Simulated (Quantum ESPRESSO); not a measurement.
# PbSe (Fm-3m): thermal conductivity from displaced supercells, part 3 of 4

Wanted: κ(T) of PbSe with its sensitivity to mesh, solver and scattering.

Measurements to reproduce:
- thermal conductivity 2 W/m/K near room temperature (given in “Combining the AFLOW GIBBS and Elastic Libraries to efficiently and robustly screen thermo-mechanical properties of solids”, 2017, arXiv:1611.05714)
- thermal conductivity 2 W/m/K near room temperature (given in “Predicting the lattice thermal conductivity of solids by solving the Boltzmann transport equation: AFLOW - AAPL an automated, accurate and efficient framework”, 2017, arXiv:1611.05481)

Quantum ESPRESSO 7.5; DFT LDA, scalar-relativistic, plane waves, GBRV ultrasoft pseudopotentials.

So far. Step 2 (A first coarse run): The start is under -2.3 GPa at this level and looks like an insulator or semiconductor on this mesh. Step 3 (Finding the static equilibrium): After the last step pw.x solved the final cell once more on a basis chosen for it, which moves the energy without moving the atoms. The relaxed cell has a = 6.036 Å (conventional setting).

### Step 4. Ground state at this cell

A tight ground state at this cell gives the energy of this member; its pressure is the stress at this cutoff, which can carry an offset from the finite basis.

Contents of scf.in:

```
&control
   calculation = 'scf'
   prefix = 'x'
   outdir = './tmp'
   pseudo_dir = './pseudo'
   tprnfor = .true.
   tstress = .true.
/
&system
   ibrav = 0
   nat = 2
   ntyp = 2
   ecutwfc = 40.0
   ecutrho = 240.0
   occupations = 'smearing'
   smearing = 'gaussian'
   degauss = 0.002
/
&electrons
   conv_thr = 1.0d-12
   mixing_beta = 0.7
   electron_maxstep = 100
/
ATOMIC_SPECIES
 Pb    207.2000  Pb.upf
 Se     78.9710  Se.upf
CELL_PARAMETERS angstrom
     0.000000000    3.018090982    3.018090982
     3.018090982    0.000000000    3.018090982
     3.018090982    3.018090982    0.000000000
ATOMIC_POSITIONS crystal
 Pb     0.000000000   0.000000000   0.000000000
 Se     0.500000000   0.500000000   0.500000000
K_POINTS automatic
 12 12 12 0 0 0
```

On the command line:

```sh
> OMP_NUM_THREADS=1 mpirun -n 8 pw.x -nk 8 -in scf.in > scf.out
```

What it wrote:

```text
[banner, memory and clock lines left out]
Program PWSCF v.7.5

     Message from routine setup:
     using ibrav=0 with symmetry is DISCOURAGED, use correct ibrav instead

     G-vector sticks info

     bravais-lattice index     =            0
     lattice parameter (alat)  =       8.0658  a.u.
     unit-cell volume          =     371.0424 (a.u.)^3
     number of atoms/cell      =            2
     number of atomic types    =            2
     number of electrons       =        20.00
     number of Kohn-Sham states=           14
     kinetic-energy cutoff     =      40.0000  Ry
     charge density cutoff     =     240.0000  Ry
     scf convergence threshold =      1.0E-12
     mixing beta               =       0.7000
     number of iterations used =            8  plain     mixing
     Exchange-correlation= SLA  PZ   NOGX NOGC
                           (   1   1   0   0   0   0   0)

     celldm(1)=   8.065777  celldm(2)=   0.000000  celldm(3)=   0.000000
     celldm(4)=   0.000000  celldm(5)=   0.000000  celldm(6)=   0.000000

     crystal axes: (cart. coord. in units of alat)
               a(1) = (   0.000000   0.707107   0.707107 )
               a(2) = (   0.707107   0.000000   0.707107 )
               a(3) = (   0.707107   0.707107   0.000000 )

     reciprocal axes: (cart. coord. in units 2 pi/alat)
               b(1) = ( -0.707107  0.707107  0.707107 )
               b(2) = (  0.707107 -0.707107  0.707107 )
               b(3) = (  0.707107  0.707107 -0.707107 )

     PseudoPot. # 1 for Pb read from file:
     ./pseudo/Pb.upf
     Pseudo is Ultrasoft + core correction, Zval = 14.0
     Using radial grid of  899 points,  6 beta functions with:
                l(1) =   0
                l(2) =   0
                l(3) =   1
                l(4) =   1
                l(5) =   2
                l(6) =   2
     Q(r) pseudized with  6 coefficients,  rinner =    1.000   1.000   1.000
                                                       1.000   1.000

     PseudoPot. # 2 for Se read from file:
     ./pseudo/Se.upf
     Pseudo is Ultrasoft + core correction, Zval =  6.0
     Using radial grid of  877 points,  6 beta functions with:
                l(1) =   0
                l(2) =   0
                l(3) =   1
                l(4) =   1
                l(5) =   2
                l(6) =   2
     Q(r) pseudized with  8 coefficients,  rinner =    1.300   1.300   1.300
                                                       1.300   1.300

     atomic species   valence    mass     pseudopotential
     Pb               14.00   207.20000     Pb( 1.00)
     Se                6.00    78.97100     Se( 1.00)

     48 Sym. Ops., with inversion, found

   Cartesian axes

     site n.     atom                  positions (alat units)
         1        Pb     tau(   1) = (   0.0000000   0.0000000   0.0000000  )
         2        Se     tau(   2) = (   0.7071068   0.7071068   0.7071068  )

     number of k points=    72  Gaussian smearing, width (Ry)=  0.0020
                       cart. coord. in units 2pi/alat
        k(    1) = (   0.0000000   0.0000000   0.0000000), wk =   0.0011574
        k(    2) = (   0.0589256   0.0589256  -0.0589256), wk =   0.0092593
        k(    3) = (   0.1178511   0.1178511  -0.1178511), wk =   0.0092593
        k(    4) = (   0.1767767   0.1767767  -0.1767767), wk =   0.0092593
        k(    5) = (   0.2357023   0.2357023  -0.2357023), wk =   0.0092593
        k(    6) = (   0.2946278   0.2946278  -0.2946278), wk =   0.0092593
        k(    7) = (  -0.3535534  -0.3535534   0.3535534), wk =   0.0046296
        k(    8) = (   0.1178511   0.0000000  -0.0000000), wk =   0.0069444
        k(    9) = (   0.1767767   0.0589256  -0.0589256), wk =   0.0277778
        k(   10) = (   0.2357023   0.1178511  -0.1178511), wk =   0.0277778
        k(   11) = (   0.2946278   0.1767767  -0.1767767), wk =   0.0277778
        k(   12) = (   0.3535534   0.2357023  -0.2357023), wk =   0.0277778
        k(   13) = (  -0.2946278  -0.4124790   0.4124790), wk =   0.0277778
        k(   14) = (  -0.2357023  -0.3535534   0.3535534), wk =   0.0277778
        k(   15) = (  -0.1767767  -0.2946278   0.2946278), wk =   0.0277778
        k(   16) = (  -0.1178511  -0.2357023   0.2357023), wk =   0.0277778
[...]
k(   65) = (  -0.2357023  -0.4714045   0.7071068), wk =   0.0277778
        k(   66) = (  -0.1767767  -0.4124790   0.6481812), wk =   0.0555556
        k(   67) = (  -0.1178511  -0.3535534   0.5892557), wk =   0.0277778
        k(   68) = (  -0.1178511  -0.4714045   0.7071068), wk =   0.0277778
        k(   69) = (  -0.0589256  -0.4124790   0.6481812), wk =   0.0555556
        k(   70) = (   0.0000000  -0.3535534   0.5892557), wk =   0.0277778
        k(   71) = (  -0.7071068   0.2357023   0.0000000), wk =   0.0138889
        k(   72) = (  -0.7071068   0.3535534   0.0000000), wk =   0.0069444

     Dense  grid:    23289 G-vectors     FFT dimensions: (  40,  40,  40)

     Smooth grid:    12627 G-vectors     FFT dimensions: (  36,  36,  36)

     Check: negative core charge=   -0.000003

     Initial potential from superposition of free atoms

     starting charge      19.9981, renormalised to      20.0000

     negative rho (up, down):  1.676E-02 0.000E+00
     Starting wfcs are   13 randomized atomic wfcs +    1 random wfcs

     per-process dynamical memory:    27.4 Mb

     Self-consistent Calculation

     iteration #  1     ecut=    40.00 Ry     beta= 0.70
     Davidson diagonalization with overlap
     ethr =  1.00E-02,  avg # of iterations =  3.6

     Threshold (ethr) on eigenvalues was too large:
     Diagonalizing with lowered threshold

     Davidson diagonalization with overlap
     ethr =  3.20E-04,  avg # of iterations =  1.1

     negative rho (up, down):  1.582E-02 0.000E+00

     total energy              =    -207.26879000 Ry
     estimated scf accuracy    <       0.06280013 Ry

     iteration #  2     ecut=    40.00 Ry     beta= 0.70
     Davidson diagonalization with overlap
     ethr =  3.14E-04,  avg # of iterations =  2.0

     negative rho (up, down):  1.628E-02 0.000E+00

     total energy              =    -207.28487490 Ry
     estimated scf accuracy    <       0.04330824 Ry

     iteration #  3     ecut=    40.00 Ry     beta= 0.70
     Davidson diagonalization with overlap
     ethr =  2.17E-04,  avg # of iterations =  2.0

     negative rho (up, down):  1.622E-02 0.000E+00

     total energy              =    -207.29453165 Ry
     estimated scf accuracy    <       0.00030814 Ry

     iteration #  4     ecut=    40.00 Ry     beta= 0.70
[...]
-8.3313  -8.3313  -8.2963  -8.2591  -8.2591  -4.3170  -0.6416   6.9150
     6.9150   8.5201   8.5615  10.0197  10.0197  15.8256

          k = 0.1179 0.0000-0.0000 (  1571 PWs)   bands (ev):

    -8.3069  -8.3002  -8.3000  -8.2952  -8.2952  -5.4169   1.8692   6.3439
     6.3439   6.8986  11.9546  13.0749  13.0749  14.3308

          k = 0.1768 0.0589-0.0589 (  1568 PWs)   bands (ev):

    -8.3141  -8.3019  -8.3006  -8.2906  -8.2883  -5.2849   1.4961   6.2673
     6.3150   7.2945  11.0109  12.5972  12.7409  14.1952

          k = 0.2357 0.1179-0.1179 (  1574 PWs)   bands (ev):

    -8.3232  -8.3079  -8.2991  -8.2839  -8.2780  -5.0551   0.9192   6.2630
     6.3906   7.6152  10.1947  11.8481  12.1013  14.3719

          k = 0.2946 0.1768-0.1768 (  1588 PWs)   bands (ev):

    -8.3318  -8.3155  -8.2971  -8.2760  -8.2680  -4.7608   0.2858   6.3395
     6.4855   7.7553   9.6555  11.2047  11.4115  14.8272

          k = 0.3536 0.2357-0.2357 (  1593 PWs)   bands (ev):

    -8.3377  -8.3227  -8.2955  -8.2684  -8.2608  -4.4688  -0.2602   6.4908
     6.5066   7.7642   9.3746  10.8036  10.8120  15.5920

          k =-0.2946-0.4125 0.4125 (  1576 PWs)   bands (ev):

    -8.3393  -8.3275  -8.2946  -8.2633  -8.2584  -4.2908  -0.5633   6.3879
     6.6882   7.8674   9.1545  10.3570  10.7680  15.8246

          k =-0.2357-0.3536 0.3536 (  1581 PWs)   bands (ev):

    -8.3362  -8.3288  -8.2945  -8.2622  -8.2615  -4.3302  -0.5026   6.2007
     6.8710   8.0841   8.9882  10.1473  11.0234  15.8239

          k =-0.1768-0.2946 0.2946 (  1586 PWs)   bands (ev):

    -8.3291  -8.3263  -8.2951  -8.2690  -8.2656  -4.5614  -0.1074   6.0526
     6.9618   8.0956   9.1936  10.2466  11.4593  15.6322

          k =-0.1179-0.2357 0.2357 (  1584 PWs)   bands (ev):

    -8.3207  -8.3199  -8.2963  -8.2790  -8.2726  -4.8648   0.4763   5.9969
     6.9271   7.8070   9.8421  10.6682  11.9814  15.0533

          k =-0.0589-0.1768 0.1768 (  1574 PWs)   bands (ev):

[...]
k =-0.0000-0.1179 0.1179 (  1566 PWs)   bands (ev):

[...]
k = 0.2357 0.0000-0.0000 (  1579 PWs)   bands (ev):

[...]
k = 0.2946 0.0589-0.0589 (  1583 PWs)   bands (ev):

[...]
k = 0.3536 0.1179-0.1179 (  1592 PWs)   bands (ev):

[...]
k = 0.4125 0.1768-0.1768 (  1592 PWs)   bands (ev):

[...]
k =-0.2357-0.4714 0.4714 (  1585 PWs)   bands (ev):

[...]
k =-0.1768-0.4125 0.4125 (  1576 PWs)   bands (ev):

[...]
k =-0.1179-0.3536 0.3536 (  1578 PWs)   bands (ev):

[...]
k =-0.0589-0.2946 0.2946 (  1574 PWs)   bands (ev):

[...]
k = 0.0000-0.2357 0.2357 (  1574 PWs)   bands (ev):

[...]
k = 0.3536 0.0000 0.0000 (  1587 PWs)   bands (ev):

[...]
k = 0.4125 0.0589-0.0589 (  1587 PWs)   bands (ev):

[...]
k = 0.4714 0.1179-0.1179 (  1588 PWs)   bands (ev):

[...]
k =-0.1768-0.5303 0.5303 (  1592 PWs)   bands (ev):

[...]
k =-0.1179-0.4714 0.4714 (  1579 PWs)   bands (ev):

[...]
k =-0.0589-0.4125 0.4125 (  1580 PWs)   bands (ev):

[...]
k = 0.0000-0.3536 0.3536 (  1576 PWs)   bands (ev):

[...]
k = 0.4714 0.0000-0.0000 (  1580 PWs)   bands (ev):

[...]
k = 0.5303 0.0589-0.0589 (  1594 PWs)   bands (ev):

[...]
k =-0.1179-0.5893 0.5893 (  1596 PWs)   bands (ev):

[...]
k =-0.0589-0.5303 0.5303 (  1593 PWs)   bands (ev):

[...]
k = 0.5893 0.0000-0.0000 (  1600 PWs)   bands (ev):

[...]
k = 0.0000-0.5893 0.5893 (  1600 PWs)   bands (ev):

[...]
k =-0.7071 0.0000 0.0000 (  1588 PWs)   bands (ev):

[...]
k = 0.2357 0.1179 0.0000 (  1575 PWs)   bands (ev):

[...]
k = 0.2946 0.1768-0.0589 (  1582 PWs)   bands (ev):

[...]
k = 0.3536 0.2357-0.1179 (  1587 PWs)   bands (ev):

[...]
k = 0.3536 0.1179 0.0000 (  1582 PWs)   bands (ev):

[...]
k = 0.4125 0.1768-0.0589 (  1586 PWs)   bands (ev):

[...]
k = 0.0000-0.2357 0.3536 (  1583 PWs)   bands (ev):

[...]
k = 0.4714 0.1179-0.0000 (  1593 PWs)   bands (ev):

[...]
k =-0.1179-0.5893 0.7071 (  1594 PWs)   bands (ev):

[...]
k =-0.0589-0.5303 0.6482 (  1596 PWs)   bands (ev):

[...]
k =-0.0000-0.4714 0.5893 (  1598 PWs)   bands (ev):

[...]
k =-0.7071 0.1179-0.0000 (  1602 PWs)   bands (ev):

[...]
k =-0.2357-0.4714 0.7071 (  1587 PWs)   bands (ev):

    -8.3866  -8.3051  -8.2996  -8.2657  -8.2591  -4.2511   0.1569   4.7728
[...]
k =-0.1768-0.4125 0.6482 (  1592 PWs)   bands (ev):

    -8.3956  -8.3082  -8.2920  -8.2720  -8.2534  -4.0493  -0.0025   4.4950
[...]
k =-0.1179-0.3536 0.5893 (  1584 PWs)   bands (ev):

    -8.3986  -8.3096  -8.2841  -8.2795  -8.2511  -3.9695  -0.0670   4.4255
[...]
k =-0.1179-0.4714 0.7071 (  1586 PWs)   bands (ev):

    -8.4212  -8.3021  -8.2981  -8.2644  -8.2483  -3.9623   0.2461   4.0504
     4.5155   6.8127  11.1530  12.7572  13.5443  14.9974

          k =-0.0589-0.4125 0.6482 (  1590 PWs)   bands (ev):

    -8.4193  -8.3024  -8.2928  -8.2736  -8.2463  -3.8808   0.1674   3.8755
     4.3420   7.3372  10.5288  13.0398  13.6052  15.4674

          k = 0.0000-0.3536 0.5893 (  1589 PWs)   bands (ev):

    -8.4098  -8.3061  -8.2837  -8.2818  -8.2484  -3.9138   0.0733   4.0353
     4.4553   7.6264  10.1180  13.0762  13.3412  15.8185

          k =-0.7071 0.2357 0.0000 (  1600 PWs)   bands (ev):

    -8.4350  -8.3030  -8.2950  -8.2645  -8.2442  -3.8521   0.3604   3.5200
     4.4251   6.7295  11.3939  12.7460  14.0130  15.0867

          k =-0.7071 0.3536 0.0000 (  1604 PWs)   bands (ev):

    -8.4218  -8.3026  -8.2841  -8.2841  -8.2442  -3.8446   0.2112   3.9417
     3.9417   7.6513  10.2474  13.4022  13.4022  15.8187

     the Fermi energy is     8.5408 ev

!    total energy              =    -207.29463651 Ry
     estimated scf accuracy    <          1.0E-13 Ry
     smearing contrib. (-TS)   =      -0.00000293 Ry
     internal energy E=F+TS    =    -207.29463357 Ry

     The total energy is F=E-TS. E is the sum of the following terms:
     one-electron contribution =     -37.48440963 Ry
     hartree contribution      =      31.92699028 Ry
     xc contribution           =     -92.43656065 Ry
     ewald contribution        =    -109.30065357 Ry

     convergence has been achieved in  14 iterations

     negative rho (up, down):  1.643E-02 0.000E+00

     Forces acting on atoms (cartesian axes, Ry/au):

     atom    1 type  1   force =     0.00000000   -0.00000000   -0.00000000
     atom    2 type  2   force =    -0.00000000    0.00000000   -0.00000000

     Total force =     0.000000     Total SCF correction =     0.000000

     Computing stress (Cartesian axis) and pressure

     negative rho (up, down):  1.643E-02 0.000E+00
          total   stress  (Ry/bohr**3)                   (kbar)     P=        0.18
   0.00000123  -0.00000000  -0.00000000            0.18       -0.00       -0.00
  -0.00000000   0.00000123  -0.00000000           -0.00        0.18       -0.00
  -0.00000000  -0.00000000   0.00000123           -0.00       -0.00        0.18

     XML data file, charge density, pseudopotentials, collected wavefunctions
```

The job ended after 8.9 s (8 MPI ranks of Arm Neoverse V1, shared host).

Numbers from this step:

```yaml
pressure: 0.018 GPa
gap_on_the_k_mesh: 0.04140 eV
```

On a basis chosen for the relaxed cell the pressure is 0.018 GPa, small enough for phonons.

(Part 3 of 4 ends here.)

[Logs are printed without paths, hosts, clocks, repeated set-up lines and the standing remarks that a program may print on its own settings, such as how far it seeks lower states.]

[Hosts, paths, dates, database ids (printed as entryN), source tags and the programs' standing remarks are cut or masked in the printed files.]

[A step with changed settings may run another functional than the one named; its input shows which.]

[Of the runs on displaced cells, only some may be shown.]
